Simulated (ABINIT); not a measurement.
Two runs on AlAs (F-43m).

The structure is cubic, space group F-43m (No. 216). Conventional cell: a = 5.661 Å, b = 5.661 Å, c = 5.661 Å, α = 90.00°, β = 90.00°, γ = 90.00°. Nearest to Al lie 4 As at 2.45 Å. As has 4 Al at 2.45 Å nearest. Farther neighbours are not listed.

```cif
data_structure
_symmetry_space_group_name_H-M 'P 1'
_symmetry_Int_Tables_number 1
_cell_length_a 4.0028
_cell_length_b 4.0028
_cell_length_c 4.0028
_cell_angle_alpha 60.000
_cell_angle_beta 60.000
_cell_angle_gamma 60.000
_cell_volume 45.35
loop_
_atom_site_label
_atom_site_type_symbol
_atom_site_fract_x
_atom_site_fract_y
_atom_site_fract_z
_atom_site_occupancy
Al1 Al 0.00000 0.00000 0.00000 1
As2 As 0.25000 0.25000 0.25000 1
```

The cell and positions come from the Crystallography Open Database and are kept as given unless a step says otherwise.

The first (ABINIT, G0W0 on LDA, norm-conserving files, 4×4×4 mesh, 231 bands, screening to 244.9 eV, Godby-Needs plasmon pole) moved the gap on the mesh from 1.35 eV to 1.89 eV.

**Question.** What gap does the second give (ABINIT, evGW0 on LDA, norm-conserving files, 4×4×4 mesh, 231 bands, screening to 244.9 eV, Godby-Needs plasmon pole, carried to self-consistency)?

1.97 eV, that is +0.09 eV from the first. Updating the levels in G widens the gap a little.

The 4×4×4 mesh is coarse for this cell, which bears on the long-range parts of exchange and screening.

The many-body steps are scalar-relativistic: spin-orbit coupling is not in them.

Measured cost of this study's runs, whether or not they are used above (ABINIT, LDA, AlAs, 2 atoms, cutoff 44 Ha), all on 4 MPI ranks of Arm Neoverse V1, shared host:

| run | k-mesh | bands | screening cutoff | frequencies | runs | wall time |
| --- | --- | --- | --- | --- | --- | --- |
| SCF | 6×6×6 | – | – | – | 1 | 14 s |
| states at fixed density | 4×4×4 | 239 | – | – | 1 | 1.9 min |
| screening | 4×4×4 | 231 | 9 Ha | plasmon pole | 1 | 2.6 min |
| G0W0 self-energy | 4×4×4 | 231 | 9 Ha | plasmon pole | 1 | 86 s |
| evGW0 self-energy, one cycle | 4×4×4 | 231 | 9 Ha | plasmon pole | 3 | 8.7 min each |

Each time is that of one step. Some steps read the files of earlier runs, which need not all be listed here.

[Paths, hosts, dates, memory and timing lines, banners, echoed tables and standing remarks are left out of the program output.]

[Logs are printed without paths, hosts, clocks, repeated set-up lines and the standing remarks that a program may print on its own settings, such as how far it seeks lower states.]

[Runs of the session that timed out or met a known fault of the program may be left out.]

[Hosts, paths, dates, database ids (printed as entryN), source tags and the programs' standing remarks are cut or masked in the printed files.]

[G0W0 gaps are taken among the corrected bands and points alone; a level outside them can change the order at an edge.]

[Where the unnamed code stands beside ABINIT at settings called matched, ABINIT's density can come from a denser mesh and the files from another edition; pairs whose starting gaps differed by over 0.03 eV were left out, so agreement reads better than it is.]
